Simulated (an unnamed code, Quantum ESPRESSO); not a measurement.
# Be2C (Fm-3m): converging a phonon run, part 4 of 5

Which settings are enough for the phonons of Be2C (Fm-3m)?

Quantum ESPRESSO 7.5; DFT LDA, scalar-relativistic, plane waves, GBRV ultrasoft pseudopotentials.

So far. Step 17 (Zone-centre response, ecutrho 540 Ry): The highest optical mode without the LO-TO term lies at 722.3 cm⁻¹, -0.5 from the run before, and the lowest at 675.2 cm⁻¹. Step 18 (The series together: ecutrho/ecutwfc): The optical modes lie up to 0.8 cm⁻¹ from the reference run of the series, and 0.46 cm⁻¹ in the run next to it. These are the frequencies of ph.x before the sum rule. The relaxed cell has a = 4.269 Å (conventional setting).

The database entry behind the starting cell differs from later determinations by our own check (0.1 to 0.3 % short, probably kX units), so it need not match the best structure at ambient conditions.

### 19. Self-consistent run for the response, cutoff 16 Ry

scf.in

```
&CONTROL
  calculation = 'scf'
  prefix      = 'x'
  outdir      = './tmp'
  pseudo_dir  = './pseudo'
  tprnfor     = .true.
  tstress     = .true.
/
&SYSTEM
  ibrav       = 0
  nat         = 3
  ntyp        = 2
  ecutwfc     = 16.0
  ecutrho     = 96.0
  occupations = 'fixed'
  nbnd        = 8
/
&ELECTRONS
  conv_thr         = 1.0d-12
  mixing_beta      = 0.7
  electron_maxstep = 100
/
ATOMIC_SPECIES
 Be      9.0122  Be.upf
 C      12.0110  C.upf
CELL_PARAMETERS angstrom
    -2.134737624    0.000000000    2.134737624
     0.000000000    2.134737624    2.134737624
    -2.134737624    2.134737624    0.000000000
ATOMIC_POSITIONS crystal
 Be     0.750000000   0.750000000   0.750000000
 Be     0.250000000   0.250000000   0.250000000
 C      0.000000000   0.000000000   0.000000000
K_POINTS automatic
 12 12 12 0 0 0
```

The run is started by

```sh
OMP_NUM_THREADS=1 mpirun -n 4 pw.x -nk 4 -in scf.in > scf.out
```

What it wrote:

```text
[banners, grids, parts of the stress and lines that vanish by symmetry left out]
[banner, memory and clock lines left out]
Program PWSCF v.7.5

[...]
kinetic-energy cutoff     =      16.0000  Ry
     charge density cutoff     =      96.0000  Ry
     scf convergence threshold =      1.0E-12
[...]
Exchange-correlation= SLA  PZ   NOGX NOGC
                           (   1   1   0   0   0   0   0)
[...]
48 Sym. Ops., with inversion, found
[...]
number of k points=    72
[...]
End of self-consistent calculation
[...]
highest occupied, lowest unoccupied level (ev):    10.5137   11.5667
!    total energy              =     -66.41521157 Ry
[...]
convergence has been achieved in  12 iterations
[...]
atom    1 type  1   force =     0.00000000    0.00000000   -0.00000000
     atom    2 type  1   force =    -0.00000000   -0.00000000    0.00000000
     atom    3 type  2   force =    -0.00000000    0.00000000   -0.00000000
     Total force =     0.000000     Total SCF correction =     0.000000
[...]
total   stress  (Ry/bohr**3)                   (kbar)     P=    -4093.97
[...]
XML data file, charge density, pseudopotentials, collected wavefunctions
```

### 20. Zone-centre response, cutoff 16 Ry

Energy, stress and frequencies converge at unlike rates, so the cutoff is scanned on the frequencies themselves.

It starts from a fresh copy of the ground state of step 19.

ph.in

```
phonons
&INPUTPH
  prefix = 'x'
  outdir = './tmp'
  fildyn = 's.dyn'
  tr2_ph = 1.0d-18
  epsil  = .true.
/
0.000000000 0.000000000 0.000000000
```

The run is started by

```sh
OMP_NUM_THREADS=1 mpirun -n 4 ph.x -nk 4 -in ph.in > ph.out
```

What it wrote:

```text
[banners, grids, parts of the stress and lines that vanish by symmetry left out]
[banner, memory and clock lines left out]
Program PHONON v.7.5

[...]
Exchange-correlation= PZ
                           (   1   1   0   0   0   0   0)
[...]
kinetic-energy cut-off    =      16.0000  Ry
     charge density cut-off    =      96.0000  Ry
     convergence threshold     =      1.0E-18
[...]
Exchange-correlation= PZ
                           (   1   1   0   0   0   0   0)
[...]
q = (   0.0000000   0.0000000   0.0000000 )
     49 Sym.Ops. (with q -> -q+G )
     G cutoff =   79.1459  (   2085 G-vectors)     FFT grid: ( 18, 18, 18)
     G cutoff =   52.7639  (   1139 G-vectors)  smooth grid: ( 15, 15, 15)
     number of k points=    72
[...]
Mode symmetry, O_h (m-3m)  point group:
[...]
Dielectric constant
[...]
End of electric fields calculation
          Dielectric constant in cartesian axis
[...]
Effective charges Sum: Mean:        1.89937
[...]
Effective charges (d Force / dE) in cartesian axis with asr applied:
           atom    1  Be    Mean Z*:        1.75320
[...]
atom    2  Be    Mean Z*:        1.75320
[...]
atom    3  C     Mean Z*:       -3.50640
[...]
q = (    0.000000000   0.000000000   0.000000000 )
[...]
freq (    1) =       4.187736 [THz] =     139.687842 [cm-1]
     freq (    2) =       4.187736 [THz] =     139.687842 [cm-1]
     freq (    3) =       4.187736 [THz] =     139.687842 [cm-1]
     freq (    4) =      21.433107 [THz] =     714.931509 [cm-1]
     freq (    5) =      21.433107 [THz] =     714.931509 [cm-1]
     freq (    6) =      21.433107 [THz] =     714.931509 [cm-1]
     freq (    7) =      25.132077 [THz] =     838.315863 [cm-1]
     freq (    8) =      25.132077 [THz] =     838.315863 [cm-1]
     freq (    9) =      25.132077 [THz] =     838.315863 [cm-1]
[...]
Mode symmetry, O_h (m-3m)  point group:
     freq (   1-   3) =        139.7  [cm-1]   --> T_1u G_15  G_4- I
     freq (   4-   6) =        714.9  [cm-1]   --> T_1u G_15  G_4- I
     freq (   7-   9) =        838.3  [cm-1]   --> T_2g G_25' G_5+ R
```

### 21. Ground state, cutoff 22 Ry

Edit scf.in of step 19 so:

```diff
@@ -12,4 +12,4 @@
   ntyp        = 2
-  ecutwfc     = 16.0
-  ecutrho     = 96.0
+  ecutwfc     = 22.0
+  ecutrho     = 132.0
   occupations = 'fixed'
```

The run is started by

```sh
OMP_NUM_THREADS=1 mpirun -n 4 pw.x -nk 4 -in scf.in > scf.out
```

What it wrote:

```text
[banners, grids, parts of the stress and lines that vanish by symmetry left out]
[banner, memory and clock lines left out]
Program PWSCF v.7.5

[...]
kinetic-energy cutoff     =      22.0000  Ry
     charge density cutoff     =     132.0000  Ry
     scf convergence threshold =      1.0E-12
[...]
Exchange-correlation= SLA  PZ   NOGX NOGC
                           (   1   1   0   0   0   0   0)
[...]
48 Sym. Ops., with inversion, found
[...]
number of k points=    72
[...]
End of self-consistent calculation
[...]
highest occupied, lowest unoccupied level (ev):    10.3406   11.5464
!    total energy              =     -67.38773481 Ry
[...]
convergence has been achieved in  12 iterations
[...]
atom    1 type  1   force =     0.00000000    0.00000000   -0.00000000
     atom    2 type  1   force =    -0.00000000   -0.00000000    0.00000000
     atom    3 type  2   force =    -0.00000000   -0.00000000   -0.00000000
     Total force =     0.000000     Total SCF correction =     0.000000
[...]
total   stress  (Ry/bohr**3)                   (kbar)     P=     -985.97
[...]
XML data file, charge density, pseudopotentials, collected wavefunctions
```

### 22. Zone-centre response, cutoff 22 Ry

It starts from a fresh copy of the ground state of step 21.

ph.in is that of step 20.

The run is started by

```sh
OMP_NUM_THREADS=1 mpirun -n 4 ph.x -nk 4 -in ph.in > ph.out
```

What it wrote:

```text
[banners, grids, parts of the stress and lines that vanish by symmetry left out]
[banner, memory and clock lines left out]
Program PHONON v.7.5

[...]
Exchange-correlation= PZ
                           (   1   1   0   0   0   0   0)
[...]
kinetic-energy cut-off    =      22.0000  Ry
     charge density cut-off    =     132.0000  Ry
     convergence threshold     =      1.0E-18
[...]
Exchange-correlation= PZ
                           (   1   1   0   0   0   0   0)
[...]
q = (   0.0000000   0.0000000   0.0000000 )
     49 Sym.Ops. (with q -> -q+G )
     G cutoff =  108.8256  (   3383 G-vectors)     FFT grid: ( 24, 24, 24)
     G cutoff =   72.5504  (   1837 G-vectors)  smooth grid: ( 18, 18, 18)
     number of k points=    72
[...]
Mode symmetry, O_h (m-3m)  point group:
[...]
Dielectric constant
[...]
End of electric fields calculation
          Dielectric constant in cartesian axis
[...]
Effective charges Sum: Mean:        1.24026
[...]
Effective charges (d Force / dE) in cartesian axis with asr applied:
           atom    1  Be    Mean Z*:        1.71266
[...]
atom    2  Be    Mean Z*:        1.71266
[...]
atom    3  C     Mean Z*:       -3.42532
[...]
q = (    0.000000000   0.000000000   0.000000000 )
[...]
freq (    1) =      -0.917313 [THz] =     -30.598266 [cm-1]
     freq (    2) =      -0.917313 [THz] =     -30.598266 [cm-1]
     freq (    3) =      -0.917313 [THz] =     -30.598266 [cm-1]
     freq (    4) =      20.519731 [THz] =     684.464563 [cm-1]
     freq (    5) =      20.519731 [THz] =     684.464563 [cm-1]
     freq (    6) =      20.519731 [THz] =     684.464563 [cm-1]
     freq (    7) =      20.934916 [THz] =     698.313644 [cm-1]
     freq (    8) =      20.934916 [THz] =     698.313644 [cm-1]
     freq (    9) =      20.934916 [THz] =     698.313644 [cm-1]
[...]
Mode symmetry, O_h (m-3m)  point group:
     freq (   1-   3) =        -30.6  [cm-1]   --> T_1u G_15  G_4- I
     freq (   4-   6) =        684.5  [cm-1]   --> T_1u G_15  G_4- I
     freq (   7-   9) =        698.3  [cm-1]   --> T_2g G_25' G_5+ R
```

### 23. Self-consistent run for the response, cutoff 29 Ry

Edit scf.in of step 21 so:

```diff
@@ -12,4 +12,4 @@
   ntyp        = 2
-  ecutwfc     = 22.0
-  ecutrho     = 132.0
+  ecutwfc     = 29.0
+  ecutrho     = 174.0
   occupations = 'fixed'
```

The run is started by

```sh
OMP_NUM_THREADS=1 mpirun -n 4 pw.x -nk 4 -in scf.in > scf.out
```

What it wrote:

```text
[banners, grids, parts of the stress and lines that vanish by symmetry left out]
[banner, memory and clock lines left out]
Program PWSCF v.7.5

[...]
kinetic-energy cutoff     =      29.0000  Ry
     charge density cutoff     =     174.0000  Ry
     scf convergence threshold =      1.0E-12
[...]
Exchange-correlation= SLA  PZ   NOGX NOGC
                           (   1   1   0   0   0   0   0)
[...]
48 Sym. Ops., with inversion, found
[...]
number of k points=    72
[...]
End of self-consistent calculation
[...]
highest occupied, lowest unoccupied level (ev):    10.3400   11.5429
!    total energy              =     -67.56072120 Ry
[...]
convergence has been achieved in  11 iterations
[...]
atom    1 type  1   force =    -0.00000000   -0.00000000   -0.00000000
     atom    2 type  1   force =    -0.00000000   -0.00000000    0.00000000
     atom    3 type  2   force =     0.00000000    0.00000000   -0.00000000
     Total force =     0.000000     Total SCF correction =     0.000000
[...]
total   stress  (Ry/bohr**3)                   (kbar)     P=     -150.48
[...]
XML data file, charge density, pseudopotentials, collected wavefunctions
```

### 24. Zone-centre response, cutoff 29 Ry

It starts from a fresh copy of the ground state of step 23.

ph.in is that of step 22.

The run is started by

```sh
OMP_NUM_THREADS=1 mpirun -n 4 ph.x -nk 4 -in ph.in > ph.out
```

What it wrote:

```text
[banners, grids, parts of the stress and lines that vanish by symmetry left out]
[banner, memory and clock lines left out]
Program PHONON v.7.5

[...]
Exchange-correlation= PZ
                           (   1   1   0   0   0   0   0)
[...]
kinetic-energy cut-off    =      29.0000  Ry
     charge density cut-off    =     174.0000  Ry
     convergence threshold     =      1.0E-18
[...]
Exchange-correlation= PZ
                           (   1   1   0   0   0   0   0)
[...]
q = (   0.0000000   0.0000000   0.0000000 )
     49 Sym.Ops. (with q -> -q+G )
     G cutoff =  143.4519  (   5029 G-vectors)     FFT grid: ( 24, 24, 24)
     G cutoff =   95.6346  (   2733 G-vectors)  smooth grid: ( 20, 20, 20)
     number of k points=    72
[...]
Mode symmetry, O_h (m-3m)  point group:
[...]
Dielectric constant
[...]
End of electric fields calculation
          Dielectric constant in cartesian axis
[...]
Effective charges Sum: Mean:        0.60883
[...]
Effective charges (d Force / dE) in cartesian axis with asr applied:
           atom    1  Be    Mean Z*:        1.61945
[...]
atom    2  Be    Mean Z*:        1.61945
[...]
atom    3  C     Mean Z*:       -3.23890
[...]
q = (    0.000000000   0.000000000   0.000000000 )
[...]
freq (    1) =      -0.830752 [THz] =     -27.710892 [cm-1]
     freq (    2) =      -0.830752 [THz] =     -27.710892 [cm-1]
     freq (    3) =      -0.830752 [THz] =     -27.710892 [cm-1]
     freq (    4) =      20.249161 [THz] =     675.439320 [cm-1]
     freq (    5) =      20.249161 [THz] =     675.439320 [cm-1]
     freq (    6) =      20.249161 [THz] =     675.439320 [cm-1]
     freq (    7) =      21.636377 [THz] =     721.711863 [cm-1]
     freq (    8) =      21.636377 [THz] =     721.711863 [cm-1]
     freq (    9) =      21.636377 [THz] =     721.711863 [cm-1]
[...]
Mode symmetry, O_h (m-3m)  point group:
     freq (   1-   3) =        -27.7  [cm-1]   --> T_1u G_15  G_4- I
     freq (   4-   6) =        675.4  [cm-1]   --> T_1u G_15  G_4- I
     freq (   7-   9) =        721.7  [cm-1]   --> T_2g G_25' G_5+ R
```

### 25. Self-consistent run for the response, cutoff 36 Ry

Edit scf.in of step 23 so:

```diff
@@ -12,4 +12,4 @@
   ntyp        = 2
-  ecutwfc     = 29.0
-  ecutrho     = 174.0
+  ecutwfc     = 36.0
+  ecutrho     = 216.0
   occupations = 'fixed'
```

The run is started by

```sh
OMP_NUM_THREADS=1 mpirun -n 4 pw.x -nk 4 -in scf.in > scf.out
```

What it wrote:

```text
[banners, grids, parts of the stress and lines that vanish by symmetry left out]
[banner, memory and clock lines left out]
Program PWSCF v.7.5

[...]
kinetic-energy cutoff     =      36.0000  Ry
     charge density cutoff     =     216.0000  Ry
     scf convergence threshold =      1.0E-12
[...]
Exchange-correlation= SLA  PZ   NOGX NOGC
                           (   1   1   0   0   0   0   0)
[...]
48 Sym. Ops., with inversion, found
[...]
number of k points=    72
[...]
End of self-consistent calculation
[...]
highest occupied, lowest unoccupied level (ev):    10.3373   11.5414
!    total energy              =     -67.58064682 Ry
[...]
convergence has been achieved in  10 iterations
[...]
atom    1 type  1   force =    -0.00000000    0.00000000   -0.00000000
     atom    2 type  1   force =    -0.00000000   -0.00000000    0.00000000
     atom    3 type  2   force =    -0.00000000    0.00000000   -0.00000000
     Total force =     0.000000     Total SCF correction =     0.000000
[...]
total   stress  (Ry/bohr**3)                   (kbar)     P=      -19.68
[...]
XML data file, charge density, pseudopotentials, collected wavefunctions
```

### 26. Zone-centre response, cutoff 36 Ry

It starts from a fresh copy of the ground state of step 25.

ph.in is that of step 24.

The run is started by

```sh
OMP_NUM_THREADS=1 mpirun -n 4 ph.x -nk 4 -in ph.in > ph.out
```

What it wrote:

```text
[banners, grids, parts of the stress and lines that vanish by symmetry left out]
[banner, memory and clock lines left out]
Program PHONON v.7.5

[...]
Exchange-correlation= PZ
                           (   1   1   0   0   0   0   0)
[...]
kinetic-energy cut-off    =      36.0000  Ry
     charge density cut-off    =     216.0000  Ry
     convergence threshold     =      1.0E-18
[...]
Exchange-correlation= PZ
                           (   1   1   0   0   0   0   0)
[...]
q = (   0.0000000   0.0000000   0.0000000 )
     49 Sym.Ops. (with q -> -q+G )
     G cutoff =  178.0782  (   7119 G-vectors)     FFT grid: ( 27, 27, 27)
     G cutoff =  118.7188  (   3839 G-vectors)  smooth grid: ( 24, 24, 24)
     number of k points=    72
[...]
Mode symmetry, O_h (m-3m)  point group:
[...]
Dielectric constant
[...]
End of electric fields calculation
          Dielectric constant in cartesian axis
[...]
Effective charges Sum: Mean:        0.21555
[...]
Effective charges (d Force / dE) in cartesian axis with asr applied:
           atom    1  Be    Mean Z*:        1.55771
[...]
atom    2  Be    Mean Z*:        1.55771
[...]
atom    3  C     Mean Z*:       -3.11542
[...]
q = (    0.000000000   0.000000000   0.000000000 )
[...]
freq (    1) =      -0.508307 [THz] =     -16.955291 [cm-1]
     freq (    2) =      -0.508307 [THz] =     -16.955291 [cm-1]
     freq (    3) =      -0.508307 [THz] =     -16.955291 [cm-1]
     freq (    4) =      20.230109 [THz] =     674.803808 [cm-1]
     freq (    5) =      20.230109 [THz] =     674.803808 [cm-1]
     freq (    6) =      20.230109 [THz] =     674.803808 [cm-1]
     freq (    7) =      21.672251 [THz] =     722.908474 [cm-1]
     freq (    8) =      21.672251 [THz] =     722.908474 [cm-1]
     freq (    9) =      21.672251 [THz] =     722.908474 [cm-1]
[...]
Mode symmetry, O_h (m-3m)  point group:
     freq (   1-   3) =        -17.0  [cm-1]   --> T_1u G_15  G_4- I
     freq (   4-   6) =        674.8  [cm-1]   --> T_1u G_15  G_4- I
     freq (   7-   9) =        722.9  [cm-1]   --> T_2g G_25' G_5+ R
```

The highest optical mode without the LO-TO term lies at 722.9 cm⁻¹, +1.2 from the run before, and the lowest at 674.8 cm⁻¹.

### 27. Zone-centre response, cutoff 45 Ry

It starts from a fresh copy of the ground state of step 10.

ph.in is that of step 26.

What it wrote:

```text
[banners, grids, parts of the stress and lines that vanish by symmetry left out]
[banner, memory and clock lines left out]
Program PHONON v.7.5

[...]
Exchange-correlation= PZ
                           (   1   1   0   0   0   0   0)
[...]
kinetic-energy cut-off    =      45.0000  Ry
     charge density cut-off    =     270.0000  Ry
     convergence threshold     =      1.0E-18
[...]
Exchange-correlation= PZ
                           (   1   1   0   0   0   0   0)
[...]
q = (   0.0000000   0.0000000   0.0000000 )
     49 Sym.Ops. (with q -> -q+G )
     G cutoff =  222.5977  (   9841 G-vectors)     FFT grid: ( 30, 30, 30)
     G cutoff =  148.3985  (   5329 G-vectors)  smooth grid: ( 25, 25, 25)
     number of k points=    72
[...]
Mode symmetry, O_h (m-3m)  point group:
[...]
Dielectric constant
[...]
End of electric fields calculation
          Dielectric constant in cartesian axis
[...]
Effective charges Sum: Mean:        0.02979
[...]
Effective charges (d Force / dE) in cartesian axis with asr applied:
           atom    1  Be    Mean Z*:        1.52540
[...]
atom    2  Be    Mean Z*:        1.52540
[...]
atom    3  C     Mean Z*:       -3.05080
[...]
q = (    0.000000000   0.000000000   0.000000000 )
[...]
freq (    1) =       0.419884 [THz] =      14.005815 [cm-1]
     freq (    2) =       0.419884 [THz] =      14.005815 [cm-1]
     freq (    3) =       0.419884 [THz] =      14.005815 [cm-1]
     freq (    4) =      20.251209 [THz] =     675.507616 [cm-1]
     freq (    5) =      20.251209 [THz] =     675.507616 [cm-1]
     freq (    6) =      20.251209 [THz] =     675.507616 [cm-1]
     freq (    7) =      21.678498 [THz] =     723.116867 [cm-1]
     freq (    8) =      21.678498 [THz] =     723.116867 [cm-1]
     freq (    9) =      21.678498 [THz] =     723.116867 [cm-1]
[...]
Mode symmetry, O_h (m-3m)  point group:
     freq (   1-   3) =         14.0  [cm-1]   --> T_1u G_15  G_4- I
     freq (   4-   6) =        675.5  [cm-1]   --> T_1u G_15  G_4- I
     freq (   7-   9) =        723.1  [cm-1]   --> T_2g G_25' G_5+ R
```

The highest optical mode without the LO-TO term lies at 723.1 cm⁻¹, +0.2 from the run before, and the lowest at 675.5 cm⁻¹.

### 28. Self-consistent run for the response, cutoff 56 Ry

Edit scf.in of step 25 so:

```diff
@@ -12,4 +12,4 @@
   ntyp        = 2
-  ecutwfc     = 36.0
-  ecutrho     = 216.0
+  ecutwfc     = 56.0
+  ecutrho     = 336.0
   occupations = 'fixed'
```

The run is started by

```sh
OMP_NUM_THREADS=1 mpirun -n 4 pw.x -nk 4 -in scf.in > scf.out
```

What it wrote:

```text
[banners, grids, parts of the stress and lines that vanish by symmetry left out]
[banner, memory and clock lines left out]
Program PWSCF v.7.5

[...]
kinetic-energy cutoff     =      56.0000  Ry
     charge density cutoff     =     336.0000  Ry
     scf convergence threshold =      1.0E-12
[...]
Exchange-correlation= SLA  PZ   NOGX NOGC
                           (   1   1   0   0   0   0   0)
[...]
48 Sym. Ops., with inversion, found
[...]
number of k points=    72
[...]
End of self-consistent calculation
[...]
highest occupied, lowest unoccupied level (ev):    10.3360   11.5408
!    total energy              =     -67.58331483 Ry
[...]
convergence has been achieved in  13 iterations
[...]
atom    1 type  1   force =     0.00000000    0.00000000    0.00000000
     atom    2 type  1   force =    -0.00000000    0.00000000   -0.00000000
     atom    3 type  2   force =    -0.00000000   -0.00000000   -0.00000000
     Total force =     0.000000     Total SCF correction =     0.000000
[...]
total   stress  (Ry/bohr**3)                   (kbar)     P=        1.41
[...]
XML data file, charge density, pseudopotentials, collected wavefunctions
```

(Part 4 of 5 ends here.)

[Host names and launcher messages were left out of these logs when they were recorded.]

[Logs are printed without paths, hosts, clocks, repeated set-up lines and the standing remarks that a program may print on its own settings, such as how far it seeks lower states.]

[Hosts, paths, dates, database ids (printed as entryN), source tags and the programs' standing remarks are cut or masked in the printed files.]
